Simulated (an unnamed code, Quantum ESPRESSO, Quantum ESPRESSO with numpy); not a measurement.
# NaHO: band edges in two programs, part 3 of 5

Aim: do two plane-wave programs agree on the gap, masses and deformation potentials of NaHO?

Quantum ESPRESSO 7.5 and the unnamed code; DFT PBEsol, scalar-relativistic, plane waves, GBRV ultrasoft pseudopotentials (the session's first sound run).

So far, gap on the ground-state mesh (eV): step 2 (ground state, Quantum ESPRESSO) 3.36.

## (5) Transport from the interpolated bands, Quantum ESPRESSO

The bands are interpolated by star functions and summed on a fine mesh. With rigid bands and one relaxation time τ, the Seebeck coefficient is free of τ and the conductivities scale with it.

This step: DFT PBEsol, scalar-relativistic, plane waves, GBRV ultrasoft pseudopotentials (Quantum ESPRESSO with numpy post-processing).

This step gave:

| Quantity | Value |
| --- | --- |
| hole density-of-states mass at 300 K | 7.94 m_e, all valleys |
| electron density-of-states mass at 300 K | 0.435 m_e, all valleys; rough where light |
| gap used | 3.357 eV |

Mean of the diagonal. Table of Seebeck coefficient by n-type doping:

```
n-type doping (cm^-3)  300 K (μV/K)  600 K (μV/K)  900 K (μV/K)
               1.0e17          -583          -674          -728
               1.0e18          -385          -476          -530
               3.0e18          -293          -382          -436
               1.0e19          -196          -281          -334
               3.0e19             -          -194          -243
               1.0e20             -          -112          -153
               3.0e20         -31.9         -60.3         -87.8
               1.0e21         -11.8         -29.3         -43.9
```

Mean of the diagonal. Seebeck coefficient against p-type doping:

```
p-type doping (cm^-3)  300 K (μV/K)  600 K (μV/K)  900 K (μV/K)
               1.0e17           962          1051          1094
               1.0e18           763           853           895
               3.0e18           669           758           800
               1.0e19           565           654           697
               3.0e19           471           560           602
               1.0e20           368           456           498
               3.0e20           277           362           404
               1.0e21           184           262           301
```

Settings: bands on 12×12×12 points, 1105 star functions (5 a point), sums on 63×63×63; no shift of the gap.

## (6) Deformation potentials, Quantum ESPRESSO

Levels of different cells share no zero. Differences between bands need none; single edges are taken against the potential at the nuclei and a deep semicore band.

Numbers from this step:

```
modulus for uniform scaling (Voigt)     : 33.5 GPa
conduction volume potential             : -1.844 eV, from the deepest semicore band
valence volume potential                : 1.625 eV, from the deepest semicore band
longitudinal constants                  : 37.4, 37.4, 50.3 GPa, along x, y and z of the run's Cartesian frame, ions relaxed
effective acoustic potentials           : 1.82, 1.74 eV, electrons and holes, as the scattering model takes them: the volume part, with a shear part where a uniaxial potential or b and d were obtained; below cubic symmetry the r.m.s. over the strain directions that were run, each counted once
bulk modulus                            : 32.2 GPa
volume deformation potential of the gap : -3.469 eV, dE_gap/dlnV
pressure coefficient of the gap         : 102.9 meV/GPa
```

Central differences at +-0.01; hydro per unit volume strain; mean over a degenerate set; potential at the nuclei: smooth potential under a Gaussian of 0.2 Å, mean over atoms; neither reference gives absolute potentials. Deformation, by row:

```
strain        band  point  kx (Å⁻¹)  ky (Å⁻¹)  kz (Å⁻¹)  dE/d(strain), from the electrostatic potential at the nuclei (eV)  the same from the deepest semicore band (eV)  lowest branch less the mean (eV)  highest branch less the mean (eV)
 hydro  conduction      Γ         0         0         0                                                             -3.462                                        -1.844                                 -                                  -
 hydro     valence      Γ         0         0         0                                                              0.007                                         1.625                                 0                                  0
    xx  conduction      Γ         0         0         0                                                             -3.832                                        -1.629                                 -                                  -
    xx     valence      Γ         0         0         0                                                              0.035                                         2.238                            -0.737                              0.737
    zz  conduction      Γ         0         0         0                                                             -2.542                                        -1.999                                 -                                  -
    zz     valence      Γ         0         0         0                                                              0.181                                         0.724                                 0                                  0
```

One per cent more volume, by uniform scaling, moves the gap of 3.36 eV by -35 meV.

## (7) Zone-centre phonons and dielectric response, Quantum ESPRESSO

Polar scattering is set by the two dielectric constants and the longitudinal optical modes, which linear response at the zone centre gives.

This step: DFT PBEsol, scalar-relativistic, plane waves, GBRV ultrasoft pseudopotentials (Quantum ESPRESSO 7.5).

ph.in reads:

```
phonons
&INPUTPH
  prefix = 'x'
  outdir = './tmp'
  fildyn = 'g.dyn'
  tr2_ph = 1.0d-16
  epsil  = .true.
/
0.000000000 0.000000000 0.000000000
```

scf.in reads:

```
&CONTROL
  calculation = 'scf'
  prefix      = 'x'
  outdir      = './tmp'
  pseudo_dir  = './pseudo'
  tprnfor     = .true.
  tstress     = .true.
/
&SYSTEM
  ibrav       = 0
  nat         = 3
  ntyp        = 3
  ecutwfc     = 45.0
  ecutrho     = 270.0
  occupations = 'fixed'
  nbnd        = 10
/
&ELECTRONS
  conv_thr         = 1.0d-12
  mixing_beta      = 0.7
  electron_maxstep = 100
/
ATOMIC_SPECIES
 Na     22.9898  Na.upf
 H       1.0080  H.upf
 O      15.9990  O.upf
CELL_PARAMETERS angstrom
     1.878585721    1.084601972    2.464247079
    -1.878585721    1.084601972    2.464247079
     0.000000000   -2.169203944    2.464247079
ATOMIC_POSITIONS crystal
 Na     0.017085972   0.017085972   0.017085972
 H      0.614552942   0.614552942   0.614552942
 O      0.481566086   0.481566086   0.481566086
K_POINTS automatic
 9 9 9 0 0 0
```

Started as:

```console
> OMP_NUM_THREADS=1 mpirun -n 4 ph.x -nk 4 -in ph.in > ph.out
```

The log of the run:

```text
[banner, memory and clock lines left out]
Program PHONON v.7.5

     ./tmp/x.save/

     IMPORTANT: XC functional enforced from input :
     Exchange-correlation= PBESOL
                           (   1   4  10   8   0   0   0)
     Any further DFT definition will be discarded
     Please, verify this is what you really want

     G-vector sticks info

     Check: negative core charge=   -0.000003
     Reading collected, re-writing distributed wavefunctions in ./tmp/

     Number and degeneracy of irreps per q-point
       N         xq(1)         xq(2)         xq(3)   N irreps
       1   0.000000000   0.000000000   0.000000000       6
        1   1   1   2   2   2

     Calculation of q =    0.0000000   0.0000000   0.0000000

     phonons

     bravais-lattice index     =            0
     lattice parameter (alat)  =       6.2039  a.u.
     unit-cell volume          =     203.2982 (a.u.)^3
     number of atoms/cell      =            3
     number of atomic types    =            3
     kinetic-energy cut-off    =      45.0000  Ry
     charge density cut-off    =     270.0000  Ry
     convergence threshold     =      1.0E-16
     beta                      =       0.7000
     number of iterations used =            4
     Exchange-correlation= PBESOL
                           (   1   4  10   8   0   0   0)

     celldm(1)=    6.20393  celldm(2)=    0.00000  celldm(3)=    0.00000
     celldm(4)=    0.00000  celldm(5)=    0.00000  celldm(6)=    0.00000

     crystal axes: (cart. coord. in units of alat)
               a(1) = (  0.5722  0.3304  0.7506 )
               a(2) = ( -0.5722  0.3304  0.7506 )
               a(3) = (  0.0000 -0.6607  0.7506 )

     reciprocal axes: (cart. coord. in units 2 pi/alat)
               b(1) = (  0.8738  0.5045  0.4441 )
               b(2) = ( -0.8738  0.5045  0.4441 )
               b(3) = ( -0.0000 -1.0090  0.4441 )

     Atoms inside the unit cell:

     Cartesian axes

     site n.  atom      mass           positions (alat units)
        1  Na     22.9898   tau(    1) = (    0.00000   -0.00000    0.03847  )
        2  H       1.0080   tau(    2) = (   -0.00000    0.00000    1.38387  )
        3  O      15.9990   tau(    3) = (    0.00000    0.00000    1.08441  )

     Computing dynamical matrix for
                    q = (   0.0000000   0.0000000   0.0000000 )

      7 Sym.Ops. (with q -> -q+G )

     G cutoff =  263.2318  (  15211 G-vectors)     FFT grid: ( 36, 36, 36)
     G cutoff =  175.4878  (   8275 G-vectors)  smooth grid: ( 27, 27, 27)
     number of k points=    85
                       cart. coord. in units 2pi/alat
        k(    1) = (   0.0000000   0.0000000   0.0000000), wk =   0.0027435
        k(    2) = (  -0.0000000  -0.1121074   0.0493424), wk =   0.0164609
        k(    3) = (  -0.0000000  -0.2242147   0.0986848), wk =   0.0164609
        k(    4) = (  -0.0000000  -0.3363221   0.1480272), wk =   0.0164609
        k(    5) = (  -0.0000000  -0.4484294   0.1973696), wk =   0.0164609
        k(    6) = (  -0.0970878  -0.0560537   0.0986848), wk =   0.0164609
        k(    7) = (  -0.0970878  -0.1681610   0.1480272), wk =   0.0329218
        k(    8) = (  -0.0970878  -0.2802684   0.1973696), wk =   0.0329218
        k(    9) = (  -0.0970878  -0.3923758   0.2467120), wk =   0.0329218
        k(   10) = (  -0.0970878   0.5044831  -0.1480272), wk =   0.0329218
        k(   11) = (  -0.0970878   0.3923758  -0.0986848), wk =   0.0329218
        k(   12) = (  -0.0970878   0.2802684  -0.0493424), wk =   0.0329218
        k(   13) = (  -0.0970878   0.1681610  -0.0000000), wk =   0.0164609
        k(   14) = (  -0.1941756  -0.1121074   0.1973696), wk =   0.0164609
        k(   15) = (  -0.1941756  -0.2242147   0.2467120), wk =   0.0329218
        k(   16) = (  -0.1941756  -0.3363221   0.2960544), wk =   0.0329218
[...]
k(   78) = (  -0.0000000   0.7847515   0.0986848), wk =   0.0164609
        k(   79) = (  -0.0000000   0.6726441   0.1480272), wk =   0.0164609
        k(   80) = (  -0.0970878  -0.0560537   0.5427664), wk =   0.0164609
        k(   81) = (  -0.0970878   0.8408052   0.1480272), wk =   0.0329218
        k(   82) = (  -0.0970878   0.7286978   0.1973696), wk =   0.0329218
        k(   83) = (   0.6796147   0.3923758  -0.2467120), wk =   0.0164609
        k(   84) = (   0.0000000  -0.0000000   0.5921088), wk =   0.0054870
        k(   85) = (  -0.0000000   0.8968589   0.1973696), wk =   0.0164609

     PseudoPot. # 1 for Na read from file:
     ./pseudo/Na.upf
     Pseudo is Ultrasoft, Zval =  9.0
     Using radial grid of  819 points,  5 beta functions with:
                l(1) =   0
                l(2) =   0
                l(3) =   1
                l(4) =   1
                l(5) =   2
     Q(r) pseudized with  8 coefficients,  rinner =    1.250   1.250   1.250
                                                       1.250   1.250

     PseudoPot. # 2 for H  read from file:
     ./pseudo/H.upf
     Pseudo is Ultrasoft, Zval =  1.0
     Using radial grid of  615 points,  2 beta functions with:
                l(1) =   0
                l(2) =   0
     Q(r) pseudized with  8 coefficients,  rinner =    0.700

     PseudoPot. # 3 for O  read from file:
     ./pseudo/O.upf
     Pseudo is Ultrasoft + core correction, Zval =  6.0
     Using radial grid of  737 points,  5 beta functions with:
                l(1) =   0
                l(2) =   0
                l(3) =   1
                l(4) =   1
                l(5) =   2
     Q(r) pseudized with  8 coefficients,  rinner =    0.900   0.900   0.900
                                                       0.900   0.900

     Mode symmetry, C_3v (3m)   point group:

     Electric field:
     Dielectric constant
     Born effective charges as d Force / d E

     Atomic displacements:
     There are    6 irreducible representations

     Representation     1      1 modes -  To be done

     Representation     2      1 modes -  To be done

     Representation     3      1 modes -  To be done

     Representation     4      2 modes -  To be done

     Representation     5      2 modes -  To be done

     Representation     6      2 modes -  To be done

     Alpha used in Ewald sum =   2.7000

     Electric Fields Calculation

      thresh= 1.000E-02 alpha_mix =  0.700 |ddv_scf|^2 =  6.766E-08

      thresh= 2.601E-05 alpha_mix =  0.700 |ddv_scf|^2 =  3.568E-08

      thresh= 1.889E-05 alpha_mix =  0.700 |ddv_scf|^2 =  6.026E-09

      thresh= 7.762E-06 alpha_mix =  0.700 |ddv_scf|^2 =  7.638E-11

      thresh= 8.740E-07 alpha_mix =  0.700 |ddv_scf|^2 =  5.940E-13

      thresh= 7.707E-08 alpha_mix =  0.700 |ddv_scf|^2 =  3.388E-14

      thresh= 1.841E-08 alpha_mix =  0.700 |ddv_scf|^2 =  1.784E-15

      thresh= 4.223E-09 alpha_mix =  0.700 |ddv_scf|^2 =  4.223E-17

     End of electric fields calculation

          Dielectric constant in cartesian axis

          (       2.563967820      -0.000000000       0.000000000 )
          (       0.000000000       2.563967819       0.000000000 )
          (      -0.000000000       0.000000000       2.398234539 )

          Effective charges (d Force / dE) in cartesian axis without acoustic sum rule applied (asr)

           atom    1  Na    Mean Z*:        1.01664
      Ex  (        1.02022       -0.00000       -0.00000 )
      Ey  (       -0.00000        1.02022       -0.00000 )
      Ez  (       -0.00000       -0.00000        1.00950 )
           atom    2  H     Mean Z*:        0.28768
      Ex  (        0.36110       -0.00000        0.00000 )
      Ey  (       -0.00000        0.36110       -0.00000 )
      Ez  (       -0.00000        0.00000        0.14083 )
           atom    3  O     Mean Z*:       -1.30431
      Ex  (       -1.38109        0.00000       -0.00000 )
      Ey  (        0.00000       -1.38109        0.00000 )
      Ez  (       -0.00000        0.00000       -1.15076 )

          Effective charges Sum: Mean:        0.00001
              0.00023       -0.00000       -0.00000
             -0.00000        0.00023        0.00000
             -0.00000       -0.00000       -0.00043

          Effective charges (d Force / dE) in cartesian axis with asr applied:
           atom    1  Na    Mean Z*:        1.01664
      E*x (        1.02014       -0.00000       -0.00000 )
      E*y (       -0.00000        1.02014       -0.00000 )
      E*z (       -0.00000       -0.00000        1.00964 )
           atom    2  H     Mean Z*:        0.28767
      E*x (        0.36102        0.00000        0.00000 )
      E*y (        0.00000        0.36102        0.00000 )
      E*z (        0.00000       -0.00000        0.14097 )
           atom    3  O     Mean Z*:       -1.30432
      E*x (       -1.38116        0.00000        0.00000 )
      E*y (        0.00000       -1.38116        0.00000 )
      E*z (        0.00000        0.00000       -1.15062 )

     Representation #   1 mode #   1

     Self-consistent Calculation

      thresh= 1.000E-02 alpha_mix =  0.700 |ddv_scf|^2 =  8.654E-06

      thresh= 2.942E-04 alpha_mix =  0.700 |ddv_scf|^2 =  1.750E-07

      thresh= 4.184E-05 alpha_mix =  0.700 |ddv_scf|^2 =  1.299E-07

      thresh= 3.604E-05 alpha_mix =  0.700 |ddv_scf|^2 =  5.617E-10

      thresh= 2.370E-06 alpha_mix =  0.700 |ddv_scf|^2 =  9.823E-12

      thresh= 3.134E-07 alpha_mix =  0.700 |ddv_scf|^2 =  5.217E-13

      thresh= 7.223E-08 alpha_mix =  0.700 |ddv_scf|^2 =  7.042E-14

      thresh= 2.654E-08 alpha_mix =  0.700 |ddv_scf|^2 =  2.098E-16

[...]
End of self-consistent calculation

     Convergence has been achieved

     Representation #   2 mode #   2

     Self-consistent Calculation

[...]
End of self-consistent calculation

     Convergence has been achieved

     Representation #   3 mode #   3

     Self-consistent Calculation

[...]
End of self-consistent calculation

     Convergence has been achieved

     Representation #   4 modes #   4   5

     Self-consistent Calculation

[...]
End of self-consistent calculation

     Convergence has been achieved

     Representation #   5 modes #   6   7

     Self-consistent Calculation

[...]
thresh= 1.220E-09 alpha_mix =  0.700 |ddv_scf|^2 =  1.521E-18

     End of self-consistent calculation

     Convergence has been achieved

     Representation #   6 modes #   8   9

     Self-consistent Calculation

      thresh= 1.000E-02 alpha_mix =  0.700 |ddv_scf|^2 =  5.514E-06

      thresh= 2.348E-04 alpha_mix =  0.700 |ddv_scf|^2 =  8.194E-08

      thresh= 2.863E-05 alpha_mix =  0.700 |ddv_scf|^2 =  6.430E-10

      thresh= 2.536E-06 alpha_mix =  0.700 |ddv_scf|^2 =  4.723E-11

      thresh= 6.872E-07 alpha_mix =  0.700 |ddv_scf|^2 =  4.469E-13

      thresh= 6.685E-08 alpha_mix =  0.700 |ddv_scf|^2 =  5.405E-16

      thresh= 2.325E-09 alpha_mix =  0.700 |ddv_scf|^2 =  4.739E-17

     End of self-consistent calculation

     Convergence has been achieved

     Number of q in the star =    1
     List of q in the star:
          1   0.000000000   0.000000000   0.000000000

          Dielectric constant in cartesian axis

          (       2.563967820      -0.000000000       0.000000000 )
          (       0.000000000       2.563967819       0.000000000 )
          (      -0.000000000       0.000000000       2.398234539 )

          Effective charges (d Force / dE) in cartesian axis without acoustic sum rule applied (asr)

           atom    1  Na    Mean Z*:        1.01664
      Ex  (        1.02022       -0.00000       -0.00000 )
      Ey  (       -0.00000        1.02022       -0.00000 )
      Ez  (       -0.00000       -0.00000        1.00950 )
           atom    2  H     Mean Z*:        0.28768
      Ex  (        0.36110       -0.00000        0.00000 )
      Ey  (       -0.00000        0.36110       -0.00000 )
      Ez  (       -0.00000        0.00000        0.14083 )
           atom    3  O     Mean Z*:       -1.30431
      Ex  (       -1.38109        0.00000       -0.00000 )
      Ey  (        0.00000       -1.38109        0.00000 )
      Ez  (       -0.00000        0.00000       -1.15076 )

          Effective charges Sum: Mean:        0.00001
              0.00023       -0.00000       -0.00000
             -0.00000        0.00023        0.00000
             -0.00000       -0.00000       -0.00043

          Effective charges (d Force / dE) in cartesian axis with asr applied:
           atom    1  Na    Mean Z*:        1.01664
      E*x (        1.02014       -0.00000       -0.00000 )
      E*y (       -0.00000        1.02014       -0.00000 )
      E*z (       -0.00000       -0.00000        1.00964 )
           atom    2  H     Mean Z*:        0.28767
      E*x (        0.36102        0.00000        0.00000 )
      E*y (        0.00000        0.36102        0.00000 )
      E*z (        0.00000       -0.00000        0.14097 )
           atom    3  O     Mean Z*:       -1.30432
      E*x (       -1.38116        0.00000        0.00000 )
      E*y (        0.00000       -1.38116        0.00000 )
      E*z (        0.00000        0.00000       -1.15062 )

     Diagonalizing the dynamical matrix

     q = (    0.000000000   0.000000000   0.000000000 )

 **************************************************************************
     freq (    1) =      -0.129903 [THz] =      -4.333092 [cm-1]
     freq (    2) =      -0.095403 [THz] =      -3.182314 [cm-1]
     freq (    3) =      -0.095403 [THz] =      -3.182314 [cm-1]
     freq (    4) =       4.279324 [THz] =     142.742868 [cm-1]
     freq (    5) =       6.561363 [THz] =     218.863507 [cm-1]
     freq (    6) =       6.561363 [THz] =     218.863507 [cm-1]
     freq (    7) =      21.395789 [THz] =     713.686687 [cm-1]
     freq (    8) =      21.395789 [THz] =     713.686687 [cm-1]
     freq (    9) =     112.038869 [THz] =    3737.214411 [cm-1]
 **************************************************************************

     Mode symmetry, C_3v (3m)   point group:

     freq (   1-   1) =         -4.3  [cm-1]   --> A_1  L_1        I+R
     freq (   2-   3) =         -3.2  [cm-1]   --> E    L_3        I+R
     freq (   4-   4) =        142.7  [cm-1]   --> A_1  L_1        I+R
     freq (   5-   6) =        218.9  [cm-1]   --> E    L_3        I+R
     freq (   7-   8) =        713.7  [cm-1]   --> E    L_3        I+R
     freq (   9-   9) =       3737.2  [cm-1]   --> A_1  L_1        I+R
```

ε∞:

```
2.56 0.00 0.00
0.00 2.56 0.00
0.00 0.00 2.40
```

Born charge (rows field, columns displacement), before the sum rule (e), principal values of the symmetric part by kind of site:

```
atom  atoms with these values    low  middle   high   mean
 Na1                        1   1.01    1.02   1.02   1.02
  H2                        1   0.14    0.36   0.36   0.29
  O3                        1  -1.38   -1.38  -1.15  -1.30
```

In full for H2:

```
0.36 0.00 0.00
0.00 0.36 0.00
0.00 0.00 0.14
```

(Part 3 of 5 ends here.)

[Launcher and loader lines and one remark on files are left out of these logs.]

[Logs are printed without paths, hosts, clocks, repeated set-up lines and the standing remarks that a program may print on its own settings, such as how far it seeks lower states.]

[Hosts, paths, dates, database ids (printed as entryN), source tags and the programs' standing remarks are cut or masked in the printed files.]
